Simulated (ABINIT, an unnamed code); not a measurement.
# W (Tungsten): electron-phonon coupling, part 5 of 6

Wanted: the coupling constant λ of W (Tungsten) at ambient pressure.

ABINIT 10.8.3; DFT PBE, scalar-relativistic, plane waves, PseudoDojo norm-conserving pseudopotentials.

So far. Step 7 (Dispersion): All branches are real along the path. Step 8 (Sums over the zone): At 300 K the heat capacity has reached 95 % of the Dulong-Petit value. The relaxed cell has a = 3.184 Å (conventional setting).

### 10. Electron-phonon sums (continued)

Couplings of single modes at the solved wavevectors; frequencies and widths converted from Hartree. Mode couplings, the first 40 of 45 rows:

```csv
q (fractions),mode,frequency (cm⁻¹),lambda,linewidth (GHz)
0.1667 0 0,1,66.8,0.0536,1.11
0.1667 0 0,2,68.9,0.1305,2.86
0.1667 0 0,3,117.4,0.1086,6.92
0.3333 0 0,1,122.3,0.035,2.42
0.3333 0 0,2,123.1,0.0587,4.12
0.3333 0 0,3,188.6,0.237,38.97
0.5 0 0,1,124.8,0.3632,26.16
0.5 0 0,2,147,0.035,3.5
0.5 0 0,3,216.5,0.2859,61.99
0.1667 0.1667 0,1,111.4,0.0434,2.49
0.1667 0.1667 0,2,118.4,0.0665,4.31
0.1667 0.1667 0,3,170.4,0.0586,7.86
0.3333 0.1667 0,1,146.6,0.0912,9.07
0.3333 0.1667 0,2,156.7,0.0725,8.24
0.3333 0.1667 0,3,199,0.085,15.57
0.3333 0.3333 0,1,162,0,0
0.3333 0.3333 0,2,186.6,4.00e-4,0.06
0.3333 0.3333 0,3,186.6,0.003,0.48
0.1667 0.1667 0.1667,1,151.2,0.007,0.74
0.1667 0.1667 0.1667,2,151.2,0.0062,0.66
0.1667 0.1667 0.1667,3,186.7,0.0188,3.03
0.3333 0.1667 0.1667,1,159.9,0.0713,8.44
0.3333 0.1667 0.1667,2,173.9,0.0211,2.96
0.3333 0.1667 0.1667,3,192.3,0.0539,9.22
-0.1667 0.1667 0.1667,1,93.5,0.1123,4.54
-0.1667 0.1667 0.1667,2,93.5,0.1123,4.54
-0.1667 0.1667 0.1667,3,158.2,0.0364,4.22
-0.3333 0.3333 0.1667,1,133.3,0.1131,9.3
-0.3333 0.3333 0.1667,2,137.2,0.2224,19.36
-0.3333 0.3333 0.1667,3,198.8,0.1101,20.13
0.5 0.5 0.1667,1,140.6,0.2583,23.63
0.5 0.5 0.1667,2,170.7,0.0373,5.03
0.5 0.5 0.1667,3,207.9,0.048,9.6
-0.3333 0.5 0.1667,1,159.3,0.061,7.17
-0.3333 0.5 0.1667,2,169.3,0.0487,6.46
-0.3333 0.5 0.1667,3,200.7,0.013,2.43
-0.3333 0.3333 0.3333,1,147,0.3864,38.62
-0.3333 0.3333 0.3333,2,147,0.3864,38.62
-0.3333 0.3333 0.3333,3,209.7,0.288,58.55
0.5 0.5 0.3333,1,158.5,0.2541,29.53
```

ω_log is not in the output file: it is worked out here from the mode couplings with the weights of the stars. The run also writes an interpolated α²F; it is smeared by 3 meV, which distorts soft spectra, and is not used here.

λ sums to 0.29 on the q mesh, where the acoustic modes at Γ count as zero; the strongest single coupling, 0.39, is that of mode 1 at q = (-0.3333 0.3333 0.3333) (the Gaussian sums give totals of 0.26 and 0.39).

### 11. Electron-phonon sums

The same sum with Gaussians of 0.14 eV shows how far λ hangs on the way of summing.

File eph.abi:

```
# electron-phonon driver
optdriver 7
eph_task 1
getwfk_filepath "nscfo_WFK"
getddb_filepath "all_DDB"
getdvdb_filepath "all_DVDB"
ddb_ngqpt 6 6 6
eph_intmeth 1
eph_fsmear 0.005
eph_fsewin 0.15
symdynmat 0
dipdip 0
dipquad 0
quadquad 0
ph_ngqpt 18 18 18
ph_nqshift 1
ph_qshift 0.0 0.0 0.0
ph_intmeth 1
ph_smear 3.0 meV
ph_ndivsm 8
ph_nqpath 6
ph_qpath 
    0.0 0.0 0.0
    0.5 -0.5 0.5
    0.0 0.0 0.5
    0.0 0.0 0.0
    0.25 0.25 0.25
    0.5 -0.5 0.5
prtphdos 0

# basis, mesh and filling
ecut 31.0
ngkpt 24 24 24
nshiftk 1
shiftk 0.0 0.0 0.0
istwfk *1
occopt 7
tsmear 0.01
nband 13
nstep 100
diemac 1000000.0
prtebands 0
prtgsr 0

# cell and atoms
acell 3*1.0 Angstrom
rprim 
    -1.592116235 1.592116235 1.592116235
    1.592116235 -1.592116235 1.592116235
    1.592116235 1.592116235 -1.592116235
ntypat 1
znucl 74
natom 1
typat 1
xred 
    0.0 0.0 0.0
pp_dirpath "./pseudo"
pseudos "W.upf"
```

The run is started by

```
OMP_NUM_THREADS=1 mpirun -n 16 abinit eph.abi > eph.log
```

eph.abo, the main output file:

```text
[banners, grids, parts of the stress and lines that vanish by symmetry left out]
- input  file    -> eph.abi
- output file    -> eph.abo
- root for input  files -> ephi
- root for output files -> epho

 Symmetries : space group Im -3 m (#229); Bravais cI (body-center cubic)
================================================================================
 Values of the parameters that define the memory need of the present run
     intxc =       0    ionmov =       0      iscf =       7    lmnmax =       8
     lnmax =       8     mgfft =      30  mpssoang =       4    mqgrid =    3001
     natom =       1  nloc_mem =       1    nspden =       1   nspinor =       1
    nsppol =       1      nsym =      48    n1xccc =    2501    ntypat =       1
    occopt =       7   xclevel =       2
-    mband =          13        mffmem =           1         mkmem =          26
       mpw =         935          nfft =       27000          nkpt =         413
================================================================================
================================================================================

--------------------------------------------------------------------------------
------------- Echo of variables that govern the present computation ------------
--------------------------------------------------------------------------------
-
- outvars: echo of selected default values
-   iomode0 =  0 , fftalg0 =312 , wfoptalg0 =  0
-
- outvars: echo of global parameters not present in the input file
-  max_nthreads =    1
-
 -outvars: echo values of preprocessed input variables --------
            acell      1.8897261259E+00  1.8897261259E+00  1.8897261259E+00 Bohr
              amu      1.83850000E+02
        ddb_ngqpt        6    6    6
           dipdip           0
          dipquad           0
             ecut      3.10000000E+01 Hartree
       eph_fsewin      1.50000000E-01 Hartree
       eph_fsmear      5.00000000E-03 Hartree
      eph_intmeth           1
-          fftalg         312
           istwfk        1    0    0    0    0    0    0    0    0    0
                         0    0    1    0    0    0    0    0    0    0
                         0    0    0    0    0    0    0    0    0    0
                         0    0    0    0    0    0    0    0    0    0
                         0    0    0    0    0    0    0    0    0    0
                       outvar_i_n : Printing only first  50 k-points.
              ixc     -101130
              kpt      0.00000000E+00  0.00000000E+00  0.00000000E+00
                       4.16666667E-02  0.00000000E+00  0.00000000E+00
                       8.33333333E-02  0.00000000E+00  0.00000000E+00
                       1.25000000E-01  0.00000000E+00  0.00000000E+00
                       [...]
                       outvar_i_n : Printing only first  50 k-points.
         kptrlatt       24    0    0      0   24    0      0    0   24
          kptrlen      1.25067799E+02
P           mkmem          26
            natom           1
            nband          13
            ngfft          30      30      30
             nkpt         413
            nstep         100
             nsym          48
           ntypat           1
              occ      2.000000  2.000000  2.000000  2.000000  2.000000  2.000000
                       2.000000  0.000000  0.000000  0.000000  0.000000  0.000000
                       0.000000
                       2.000000  2.000000  2.000000  2.000000  2.000000  2.000000
                       [...]
                       prtocc : prtvol=0, do not print more k-points.
           occopt           7
        optdriver           7
       ph_intmeth        1
        ph_ndivsm           8
         ph_ngqpt       18   18   18
        ph_nqpath           6
         ph_smear      1.10247967E-04 Hartree
        prtebands           0
           prtgsr           0
         prtphdos           0
         quadquad           0
            rprim     -1.5921162350E+00  1.5921162350E+00  1.5921162350E+00
                       1.5921162350E+00 -1.5921162350E+00  1.5921162350E+00
                       1.5921162350E+00  1.5921162350E+00 -1.5921162350E+00
          spgroup         229
        symdynmat        0
           symrel      1  0  0   0  1  0   0  0  1      -1  0  0   0 -1  0   0  0 -1
                      -1 -1 -1   0  0  1   0  1  0       1  1  1   0  0 -1   0 -1  0
                       0  1  0   1  0  0  -1 -1 -1       0 -1  0  -1  0  0   1  1  1
                       0  0  1  -1 -1 -1   1  0  0       0  0 -1   1  1  1  -1  0  0
                       [...]
            typat      1
              wtk        0.00007    0.00087    0.00087    0.00087    0.00087    0.00087
                         0.00087    0.00087    0.00087    0.00087    0.00087    0.00087
                         0.00043    0.00174    0.00347    0.00347    0.00347    0.00347
                         0.00347    0.00347    0.00347    0.00347    0.00347    0.00347
                       [...]
                       outvars : Printing only first  50 k-points.
            znucl       74.00000

================================================================================

 chkinp: Checking input parameters for consistency.

================================================================================
== DATASET  1 ==================================================================
-   mpi_nproc: 16, omp_nthreads: 1 (-1 if OMP is not activated)

--- !DatasetInfo
iteration_state: {dtset: 1, }
dimensions: {natom: 1, nkpt: 413, mband: 13, nsppol: 1, nspinor: 1, nspden: 1, mpw: 935, }
cutoff_energies: {ecut:  31.0, pawecutdg:  -1.0, }
electrons: {nelect:   1.40000000E+01, charge:   0.00000000E+00, occopt:   7.00000000E+00, tsmear:   1.00000000E-02, }
meta: {optdriver: 7, eph_task: 1, }
...

 mkfilename: getwfk from: nscfo_WFK

 mkfilename: getddb from: all_DDB

 mkfilename: getdvdb from: all_DVDB

- Reading GS states from WFK file: nscfo_WFK
- Reading DDB from file: all_DDB
- Reading DVDB from file: all_DVDB

  ==== Info on the Cryst% object ====
 Real(R)+Recip(G) space primitive vectors, cartesian coordinates (Bohr,Bohr^-1):
 R(1)= -3.0086636  3.0086636  3.0086636  G(1)=  0.0000000  0.1661867  0.1661867
 R(2)=  3.0086636 -3.0086636  3.0086636  G(2)=  0.1661867  0.0000000  0.1661867
 R(3)=  3.0086636  3.0086636 -3.0086636  G(3)=  0.1661867  0.1661867  0.0000000
 Unit cell volume ucvol=  1.0893838E+02 bohr^3
 Angles (23,13,12)=  1.09471221E+02  1.09471221E+02  1.09471221E+02 degrees
 Time-reversal symmetry is present
 Reduced atomic positions [iatom, xred, symbol]:
    1)    0.0000000  0.0000000  0.0000000   W

 DDB file with 16 blocks has been read.
- Cannot find dielectric tensor and Born effective charges in DDB file: all_DDB
 Values initialized with zeros.
- Cannot find quadrupole tensor in DDB file: all_DDB
 Values initialized with zeros.
       Homogeneous q point set in the B.Z.
 Grid q points  :      216
 greater than 80, so only write 20 of them
  1)   0.00000000E+00  0.00000000E+00  0.00000000E+00
  2)   1.66666667E-01  0.00000000E+00  0.00000000E+00
  3)   3.33333333E-01  0.00000000E+00  0.00000000E+00
  4)   5.00000000E-01  0.00000000E+00  0.00000000E+00
  5)  -3.33333333E-01  0.00000000E+00  0.00000000E+00
  6)  -1.66666667E-01  0.00000000E+00  0.00000000E+00
  7)   0.00000000E+00  1.66666667E-01  0.00000000E+00
  8)   1.66666667E-01  1.66666667E-01  0.00000000E+00
  9)   3.33333333E-01  1.66666667E-01  0.00000000E+00
 10)   5.00000000E-01  1.66666667E-01  0.00000000E+00
 11)  -3.33333333E-01  1.66666667E-01  0.00000000E+00
 12)  -1.66666667E-01  1.66666667E-01  0.00000000E+00
 13)   0.00000000E+00  3.33333333E-01  0.00000000E+00
 14)   1.66666667E-01  3.33333333E-01  0.00000000E+00
 15)   3.33333333E-01  3.33333333E-01  0.00000000E+00
 16)   5.00000000E-01  3.33333333E-01  0.00000000E+00
 17)  -3.33333333E-01  3.33333333E-01  0.00000000E+00
 18)  -1.66666667E-01  3.33333333E-01  0.00000000E+00
 19)   0.00000000E+00  5.00000000E-01  0.00000000E+00
 20)   1.66666667E-01  5.00000000E-01  0.00000000E+00

 The interatomic forces have been obtained

--- Pseudopotential description ------------------------------------------------
- pspini: atom type   1  psp file is ./pseudo/W.upf

   1.63903531E+02                                ecore*ucvol(ha*bohr**3)
--------------------------------------------------------------------------------

 Linear tetrahedron method.
 Mesh step:  10.0 (meV) with npts: 10447
 From emin: -60.6 to emax:  43.9 (eV)
 Number of k-points in the IBZ: 413
 Fermi level:   1.91914432E+01 (eV)
 Total electron DOS at Fermi level in states/eV:   3.96117060E-01
 Total number of electrons at eF:   14.0

- Writing electron DOS to file: epho_EDOS

 ==== Fermi surface info ====
 FS integration done with gaussian method and broadening:  0.1 (meV)
 Total number of k-points in the full mesh: 13824
 For spin: 1
    Number of BZ k-points close to the Fermi surface: 13805 [ 99.9 %]
    Maximum number of bands crossing the Fermi level: 6
    min band: 5
    Max band: 10

 q-point =    0.000000E+00    0.000000E+00    0.000000E+00
 Mode number    Frequency (Ha)  Linewidth (Ha)  Lambda(q,n)
    1        0.000000E+00    0.000000E+00    0.000000E+00
    2        0.000000E+00    0.000000E+00    0.000000E+00
    3        0.000000E+00    0.000000E+00    0.000000E+00

 q-point =    1.666667E-01    0.000000E+00    0.000000E+00
 Mode number    Frequency (Ha)  Linewidth (Ha)  Lambda(q,n)
    1        3.041758E-04    1.403137E-07    4.478439E-02
    2        3.138187E-04    3.040229E-07    9.116426E-02
    3        5.350034E-04    4.973962E-07    5.131748E-02

 q-point =    3.333333E-01    0.000000E+00    0.000000E+00
 Mode number    Frequency (Ha)  Linewidth (Ha)  Lambda(q,n)
    1        5.573450E-04    3.777685E-07    3.591314E-02
    2        5.610235E-04    5.178219E-07    4.858411E-02
    3        8.591538E-04    3.768878E-06    1.507808E-01

 q-point =    5.000000E-01    0.000000E+00    0.000000E+00
 Mode number    Frequency (Ha)  Linewidth (Ha)  Lambda(q,n)
    1        5.685451E-04    4.249944E-06    3.882660E-01
    2        6.699598E-04    7.738698E-07    5.091508E-02
    3        9.865218E-04    5.611967E-06    1.702855E-01

 q-point =    1.666667E-01    1.666667E-01    0.000000E+00
 Mode number    Frequency (Ha)  Linewidth (Ha)  Lambda(q,n)
    1        5.076770E-04    4.818833E-07    5.521317E-02
    2        5.396051E-04    3.692286E-07    3.744718E-02
[...]
q-point =    3.333333E-01    1.666667E-01    0.000000E+00
 Mode number    Frequency (Ha)  Linewidth (Ha)  Lambda(q,n)
[...]
q-point =    3.333333E-01    3.333333E-01    0.000000E+00
 Mode number    Frequency (Ha)  Linewidth (Ha)  Lambda(q,n)
[...]
q-point =    1.666667E-01    1.666667E-01    1.666667E-01
 Mode number    Frequency (Ha)  Linewidth (Ha)  Lambda(q,n)
[...]
q-point =    3.333333E-01    1.666667E-01    1.666667E-01
 Mode number    Frequency (Ha)  Linewidth (Ha)  Lambda(q,n)
[...]
q-point =   -1.666667E-01    1.666667E-01    1.666667E-01
 Mode number    Frequency (Ha)  Linewidth (Ha)  Lambda(q,n)
[...]
q-point =   -3.333333E-01    3.333333E-01    1.666667E-01
 Mode number    Frequency (Ha)  Linewidth (Ha)  Lambda(q,n)
[...]
q-point =    5.000000E-01    5.000000E-01    1.666667E-01
 Mode number    Frequency (Ha)  Linewidth (Ha)  Lambda(q,n)
[...]
q-point =   -3.333333E-01    5.000000E-01    1.666667E-01
 Mode number    Frequency (Ha)  Linewidth (Ha)  Lambda(q,n)
[...]
q-point =   -3.333333E-01    3.333333E-01    3.333333E-01
 Mode number    Frequency (Ha)  Linewidth (Ha)  Lambda(q,n)
[...]
3        9.552391E-04    1.052694E-05    3.406857E-01

 q-point =    5.000000E-01    5.000000E-01    3.333333E-01
 Mode number    Frequency (Ha)  Linewidth (Ha)  Lambda(q,n)
    1        7.221094E-04    2.691548E-06    1.524306E-01
    2        8.345488E-04    7.643403E-06    3.240852E-01
    3        8.490998E-04    1.572312E-06    6.440165E-02

 q-point =    5.000000E-01    5.000000E-01    5.000000E-01
 Mode number    Frequency (Ha)  Linewidth (Ha)  Lambda(q,n)
    1        8.026256E-04    2.116495E-06    9.702130E-02
    2        8.026256E-04    2.116495E-06    9.702130E-02
    3        8.026256E-04    2.116492E-06    9.702117E-02

 lambda=   0.2601

== END DATASET(S) ==============================================================
================================================================================

 -outvars: echo values of variables after computation
            acell      1.8897261259E+00  1.8897261259E+00  1.8897261259E+00 Bohr
           etotal      0.0000000000E+00
            fcart      0.0000000000E+00  0.0000000000E+00  0.0000000000E+00
           strten      0.0000000000E+00  0.0000000000E+00  0.0000000000E+00
================================================================================
```

Read from the output:

```yaml
electron_phonon_coupling_constant: 0.2601
logarithmic_mean_frequency_weighted_by_the_coupling: 220.5 K
```

Couplings of single modes at the solved wavevectors; frequencies and widths converted from Hartree. Mode couplings, the first 40 of 45 rows:

```csv
q (fractions),mode,frequency (cm⁻¹),lambda,linewidth (GHz)
0.1667 0 0,1,66.8,0.0448,0.92
0.1667 0 0,2,68.9,0.0912,2
0.1667 0 0,3,117.4,0.0513,3.27
0.3333 0 0,1,122.3,0.0359,2.49
0.3333 0 0,2,123.1,0.0486,3.41
0.3333 0 0,3,188.6,0.1508,24.8
0.5 0 0,1,124.8,0.3883,27.96
0.5 0 0,2,147,0.0509,5.09
0.5 0 0,3,216.5,0.1703,36.92
0.1667 0.1667 0,1,111.4,0.0552,3.17
0.1667 0.1667 0,2,118.4,0.0374,2.43
0.1667 0.1667 0,3,170.4,0.0703,9.44
0.3333 0.1667 0,1,146.6,0.0868,8.63
0.3333 0.1667 0,2,156.7,0.0688,7.81
0.3333 0.1667 0,3,199,0.058,10.62
0.3333 0.3333 0,1,162,0.0057,0.69
0.3333 0.3333 0,2,186.6,0.0406,6.54
0.3333 0.3333 0,3,186.6,0.0406,6.54
0.1667 0.1667 0.1667,1,151.2,0.0047,0.5
0.1667 0.1667 0.1667,2,151.2,0.0047,0.5
0.1667 0.1667 0.1667,3,186.7,0.0105,1.69
0.3333 0.1667 0.1667,1,159.9,0.0283,3.35
0.3333 0.1667 0.1667,2,173.9,0.0214,2.99
0.3333 0.1667 0.1667,3,192.3,0.0458,7.84
-0.1667 0.1667 0.1667,1,93.5,0.1045,4.22
-0.1667 0.1667 0.1667,2,93.5,0.1045,4.22
-0.1667 0.1667 0.1667,3,158.2,0.0412,4.76
-0.3333 0.3333 0.1667,1,133.3,0.0969,7.96
-0.3333 0.3333 0.1667,2,137.2,0.1679,14.61
-0.3333 0.3333 0.1667,3,198.8,0.1136,20.77
0.5 0.5 0.1667,1,140.6,0.2025,18.52
0.5 0.5 0.1667,2,170.7,0.0469,6.33
0.5 0.5 0.1667,3,207.9,0.0352,7.04
-0.3333 0.5 0.1667,1,159.3,0.0597,7.01
-0.3333 0.5 0.1667,2,169.3,0.0642,8.51
-0.3333 0.5 0.1667,3,200.7,0.02,3.72
-0.3333 0.3333 0.3333,1,147,0.4175,41.72
-0.3333 0.3333 0.3333,2,147,0.4175,41.72
-0.3333 0.3333 0.3333,3,209.7,0.3407,69.26
0.5 0.5 0.3333,1,158.5,0.1524,17.71
```

ω_log is not in the output file: it is worked out here from the mode couplings with the weights of the stars. The run also writes an interpolated α²F; it is smeared by 3 meV, which distorts soft spectra, and is not used here.

λ sums to 0.26 on the q mesh, where the acoustic modes at Γ count as zero, against 0.29 by tetrahedra; the strongest single coupling, 0.42, is that of mode 1 at q = (-0.3333 0.3333 0.3333).

### 12. Coupling on the Fermi surface

The same sum with Gaussians of 0.27 eV shows how far λ hangs on the way of summing.

eph.abi, as its differences from that of step 11:

```diff
@@ -8,3 +8,3 @@
 eph_intmeth 1
-eph_fsmear 0.005
+eph_fsmear 0.01
 eph_fsewin 0.15
```

eph.abo, the main output file:

```text
[banners, grids, parts of the stress and lines that vanish by symmetry left out]
- input  file    -> eph.abi
- output file    -> eph.abo
- root for input  files -> ephi
[...]
Symmetries : space group Im -3 m (#229); Bravais cI (body-center cubic)
[...]
mpw =         935          nfft =       27000          nkpt =         413
[...]
== DATASET  1 ==================================================================
[...]
cutoff_energies: {ecut:  31.0, pawecutdg:  -1.0, }
[...]
Total number of k-points in the full mesh: 13824
[...]
lambda=   0.3879
[...]
fcart      0.0000000000E+00  0.0000000000E+00  0.0000000000E+00
           strten      0.0000000000E+00  0.0000000000E+00  0.0000000000E+00
================================================================================

[key lines of the parts left out:]
Fermi level:   1.91914432E+01 (eV)
```

This step gave:

```
electron-phonon coupling constant                   : 0.3879
logarithmic mean frequency weighted by the coupling : 219.2 K
```

Couplings of single modes at the solved wavevectors; frequencies and widths converted from Hartree. Mode couplings, the first 40 of 45 rows:

```csv
q (fractions),mode,frequency (cm⁻¹),lambda,linewidth (GHz)
0.1667 0 0,1,66.8,0.0589,1.21
0.1667 0 0,2,68.9,0.1388,3.05
0.1667 0 0,3,117.4,0.0581,3.7
0.3333 0 0,1,122.3,0.0691,4.78
0.3333 0 0,2,123.1,0.0827,5.8
0.3333 0 0,3,188.6,0.149,24.5
0.5 0 0,1,124.8,0.6853,49.36
0.5 0 0,2,147,0.0482,4.82
0.5 0 0,3,216.5,0.1018,22.08
0.1667 0.1667 0,1,111.4,0.082,4.71
0.1667 0.1667 0,2,118.4,0.0746,4.84
0.1667 0.1667 0,3,170.4,0.072,9.67
0.3333 0.1667 0,1,146.6,0.1302,12.95
0.3333 0.1667 0,2,156.7,0.0994,11.3
0.3333 0.1667 0,3,199,0.0817,14.96
0.3333 0.3333 0,1,162,0.0383,4.65
0.3333 0.3333 0,2,186.6,0.0592,9.54
0.3333 0.3333 0,3,186.6,0.0592,9.54
0.1667 0.1667 0.1667,1,151.2,0.0364,3.85
0.1667 0.1667 0.1667,2,151.2,0.0364,3.85
0.1667 0.1667 0.1667,3,186.7,0.0725,11.68
0.3333 0.1667 0.1667,1,159.9,0.0676,8
0.3333 0.1667 0.1667,2,173.9,0.0456,6.38
0.3333 0.1667 0.1667,3,192.3,0.0736,12.59
-0.1667 0.1667 0.1667,1,93.5,0.0986,3.99
-0.1667 0.1667 0.1667,2,93.5,0.0986,3.99
-0.1667 0.1667 0.1667,3,158.2,0.062,7.17
-0.3333 0.3333 0.1667,1,133.3,0.1194,9.82
-0.3333 0.3333 0.1667,2,137.2,0.2126,18.5
-0.3333 0.3333 0.1667,3,198.8,0.1193,21.81
0.5 0.5 0.1667,1,140.6,0.4181,38.25
0.5 0.5 0.1667,2,170.7,0.0582,7.84
0.5 0.5 0.1667,3,207.9,0.0548,10.95
-0.3333 0.5 0.1667,1,159.3,0.1575,18.49
-0.3333 0.5 0.1667,2,169.3,0.1314,17.43
-0.3333 0.5 0.1667,3,200.7,0.058,10.8
-0.3333 0.3333 0.3333,1,147,0.4713,47.1
-0.3333 0.3333 0.3333,2,147,0.4713,47.1
-0.3333 0.3333 0.3333,3,209.7,0.3224,65.54
0.5 0.5 0.3333,1,158.5,0.4089,47.51
```

ω_log is not in the output file: it is worked out here from the mode couplings with the weights of the stars. The run also writes an interpolated α²F; it is smeared by 3 meV, which distorts soft spectra, and is not used here.

λ sums to 0.39 on the q mesh, where the acoustic modes at Γ count as zero, against 0.29 by tetrahedra; the strongest single coupling, 0.69, is that of mode 1 at q = (0.5 0 0).

### 13. The ways of summing compared

On a dense enough mesh, tetrahedra and narrow Gaussians give the same coupling.

λ by way of summing:

```csv
Fermi-surface sums,lambda (q mesh),ω_log (K)
tetrahedra,0.2907,218.6
Gaussian 0.005 Ha,0.2601,220.5
Gaussian 0.01 Ha,0.3879,219.2
```

An estimate of Tc was made after this but is left out: it hangs exponentially on λ, which these sums or this cell don't settle.

On the q mesh λ spans 0.26 to 0.39, so the value hangs on the way of summing and is not settled.

(Continued in part 6 of 6.)

[Host names and launcher messages were left out of these logs when they were recorded.]

[Logs are printed without paths, hosts, clocks, repeated set-up lines and the standing remarks that a program may print on its own settings, such as how far it seeks lower states.]

[Hosts, paths, dates, database ids (printed as entryN), source tags and the programs' standing remarks are cut or masked in the printed files.]
